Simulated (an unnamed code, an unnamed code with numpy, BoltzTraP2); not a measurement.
# Strain and the band edges of NaI, part 2 of 2

Aim: how do the band edges of NaI move and split under small strains? The cell was relaxed beforehand at this level; its volume lies 18.5 % under that of the starting entry.

unnamed code; DFT LDA, scalar-relativistic, plane waves, PAW.

So far. Step 5 (Strained cell: uniform, -0.5 %): The pressure is 0.29 GPa. Step 5 (Strained cell: uniform, -0.5 %): The run ends at a pressure of 0.29 GPa.

### Step 8. Strained cell: along z, +0.5 % (continued)

From the run's Fermi level; bands 1 to 26 are filled. Levels at the listed points:

| k1 | k2 | k3 | band 24 (eV) | band 25 (eV) | band 26 (eV) | band 27 (eV) | band 28 (eV) | band 29 (eV) |
| --- | --- | --- | --- | --- | --- | --- | --- | --- |
| 0 | 0 | 0 | -2.051 | -2.051 | -1.287 | 1.257 | 3.165 | 3.944 |
| -0.1343 | 0.1343 | 0 | -2.481 | -2.354 | -1.257 | 2.177 | 3.989 | 4.243 |
| 0 | 0 | -0.1343 | -2.481 | -2.354 | -1.257 | 2.177 | 3.989 | 4.243 |

At this level the gap is 2.51 eV on the k-mesh of the self-consistent run, which can miss the band edges.

### Step 9. Strained cell: along z, -0.5 %

The opposite sign, so that central differences cancel the even orders.

The cell differs from the one that the last finished run ended in (a 7.875 → 7.808 Å, b 7.875 → 7.808 Å, c 7.875 → 7.808 Å, α 148.3 → 148.0°, β 148.3 → 148.0°, γ 45.4 → 45.9°).

Contents of input.yaml:

```yaml
crystal:
  lattice:
    - [-2.1506117062, 2.1506117062, 7.1912684998]
    - [2.1506117062, -2.1506117062, 7.1912684998]
    - [2.1506117062, 2.1506117062, -7.1912684998]
  atoms:
    - { symbol: Na, position: [0.25, 0.75, 0.5] }
    - { symbol: Na, position: [0.5, 0.5, 0.0] }
    - { symbol: I, position: [0.75, 0.25, 0.5] }
    - { symbol: I, position: [0.0, 0.0, 0.0] }
kpoints:
  mp_grid: { grid: [8, 8, 8] }
hamiltonian:
  xc: lda
scf:
  occupations: { method: gaussian, width: 0.01 }
  n_extra_bands: 7
output:
  forces: true
  stress: true
  eigenvalues: true
  eigenstates:
    kpoints:
      - [0.0, 0.0, 0.0]
      - [-0.134310515, 0.134310515, 0.0]
      - [0.0, 0.0, -0.134310515]
  write_potential: true
  volumetric_format: npy
```

Run with:

```sh
> dft run input.yaml --threads 2 --pin off --max-ram 5120MiB --backend cpu --events-out ev --progress --plain --runs-dir out
```

Numbers of over 12 decimals in the logs are rounded to 6 here.

The program printed:

```text
[...]
Crystal: 4 atoms, lattice volume = 133.042 Å³
Basis set: ecut = 420 eV, 2577 PW (Γ), FFT grids on a1−a2, a2, a1+a3
Bands: 33, of which v1, the nominal top of the filled ones, is band 26 counted from 1 (25 counted from 0)
Symmetry: 16 space group operations
[...]
k-points: 59 of 512
[...]
k-point 0: bands = [... 22 lower, 2.7189, 2.7890, 2.7890, 3.5996, 6.1040, 8.0151, 8.7648, 9.2903, ... 3 higher]
  k-point 1: bands = [... 22 lower, 2.3755, 2.3921, 2.5207, 3.6301, 6.9282, 8.7431, 9.0631, 9.8882, ... 3 higher]
  k-point 2: bands = [... 22 lower, 1.8086, 1.8290, 2.1078, 3.5618, 8.2088, 8.8325, 8.9462, 9.9982, ... 3 higher]
  k-point 58: bands = [... 22 lower, 2.4965, 2.4965, 3.0496, 3.0496, 7.3082, 7.3082, 9.3055, 9.3055, ... 3 higher]
[key lines of the parts left out:]
SCF converged after 6 iterations
Free energy (F): -17649.441400 eV
Fermi energy:    4.867093 eV
P = ⅓ Tr σ = 0.0378 GPa (0.378 kbar)
```

It took 4 s on 2 threads of Intel Xeon 6975P-C (Granite Rapids), shared host; peak memory 0.55 GiB; 7.8 s of CPU time.

From the run's Fermi level; bands 1 to 26 are filled. Levels at the listed points:

```csv
k1,k2,k3,band 24 (eV),band 25 (eV),band 26 (eV),band 27 (eV),band 28 (eV),band 29 (eV)
0,0,0,-2.078,-2.078,-1.268,1.237,3.148,3.898
-0.1343,0.1343,0,-2.516,-2.381,-1.237,2.165,3.969,4.215
0,0,-0.1343,-2.516,-2.381,-1.237,2.165,3.969,4.215
```

The run ends at a pressure of 0.04 GPa.

### Step 10. Deformation potentials

Levels of different cells share no zero. Differences between bands need none; single edges are taken against a deep semicore band.

This step: DFT LDA, scalar-relativistic, plane waves, PAW (unnamed code with numpy post-processing).

Numbers from this step:

```
modulus for uniform scaling (Voigt)     : 18.3 GPa
conduction volume potential             : -1.104 eV, from the deepest semicore band
valence volume potential                : 0.33 eV, from the deepest semicore band
longitudinal constants                  : 38.3, 38.3, 11.7 GPa, along x, y and z of the run's Cartesian frame, ions relaxed
effective acoustic potentials           : 1.08, 3.61 eV, electrons and holes, as the scattering model takes them: the volume part, with a shear part where a uniaxial potential or b and d were obtained; below cubic symmetry the r.m.s. over the strain directions that were run, each counted once
bulk modulus                            : 10.1 GPa
volume deformation potential of the gap : -1.433 eV, dE_gap/dlnV
pressure coefficient of the gap         : -232.9 meV/GPa
```

Central differences at +-0.005; hydro per unit volume strain; mean over a degenerate set; potential at the nuclei: smooth potential under a Gaussian of 0.2 Å, mean over atoms; neither reference gives absolute potentials. Deformation, by row:

| strain | band | point | kx (Å⁻¹) | ky (Å⁻¹) | kz (Å⁻¹) | dE/d(strain), from the electrostatic potential at the nuclei (eV) | the same from the deepest semicore band (eV) | lowest branch less the mean (eV) | highest branch less the mean (eV) |
| --- | --- | --- | --- | --- | --- | --- | --- | --- | --- |
| hydro | conduction | Γ | 0 | 0 | 0 | - | -1.104 | - | - |
| hydro | valence | Γ-X 0.27 | 0.196 | -0.196 | 0 | - | 0.33 | - | - |
| xx | conduction | Γ | 0 | 0 | 0 | - | -1.485 | - | - |
| xx | valence | Γ-X 0.27 | 0.196 | -0.196 | 0 | - | 2.673 | - | - |
| zz | conduction | Γ | 0 | 0 | 0 | - | -0.343 | - | - |
| zz | valence | Γ-X 0.27 | 0.196 | -0.196 | 0 | - | -4.355 | - | - |

One per cent more volume, by uniform scaling, moves the gap of 2.49 eV by -14 meV.

### Step 11. Results

```yaml
modulus_for_uniform_scaling_voigt: 18.3 GPa
conduction_volume_potential: -1.104 eV, from the deepest semicore band
valence_volume_potential: 0.33 eV, from the deepest semicore band
longitudinal_constants: 38.3, 38.3, 11.7 GPa, along x, y and z of the run's Cartesian frame, ions relaxed
effective_acoustic_potentials: 1.08, 3.61 eV, electrons and holes, as the scattering model takes them: the volume part, with a shear part where a uniaxial potential or b and d were obtained; below cubic symmetry the r.m.s. over the strain directions that were run, each counted once
bulk_modulus: 10.1 GPa
volume_deformation_potential_of_the_gap: -1.433 eV, dE_gap/dlnV
pressure_coefficient_of_the_gap: -232.9 meV/GPa
```

What this shows: The gap changes by -1.43 eV per unit of uniform volume strain, and by -233 meV per GPa of hydrostatic pressure. Uniform shrinking of the cell opens the gap. Pressure strains the axes unevenly, the soft one most, so the pressure coefficient follows from the strain along each axis and is not the volume potential over the bulk modulus. Differences between bands need no reference. Shifts of a single edge depend on the reference, and the one used here is not absolute. Spin–orbit coupling is left out, which can shift and split bands of the heavier elements. A zone-centre mode is imaginary: this structure is unstable and would distort. Below cubic symmetry pressure strains the axes unequally, so the pressure coefficient is built from the potentials along the axes and differs from −a/B.

[Launcher and loader lines and one remark on files are left out of these logs.]

[Logs are printed without paths, hosts, clocks, repeated set-up lines and the standing remarks that a program may print on its own settings, such as how far it seeks lower states.]

[Hosts, paths, dates, database ids (printed as entryN), source tags and the programs' standing remarks are cut or masked in the printed files.]
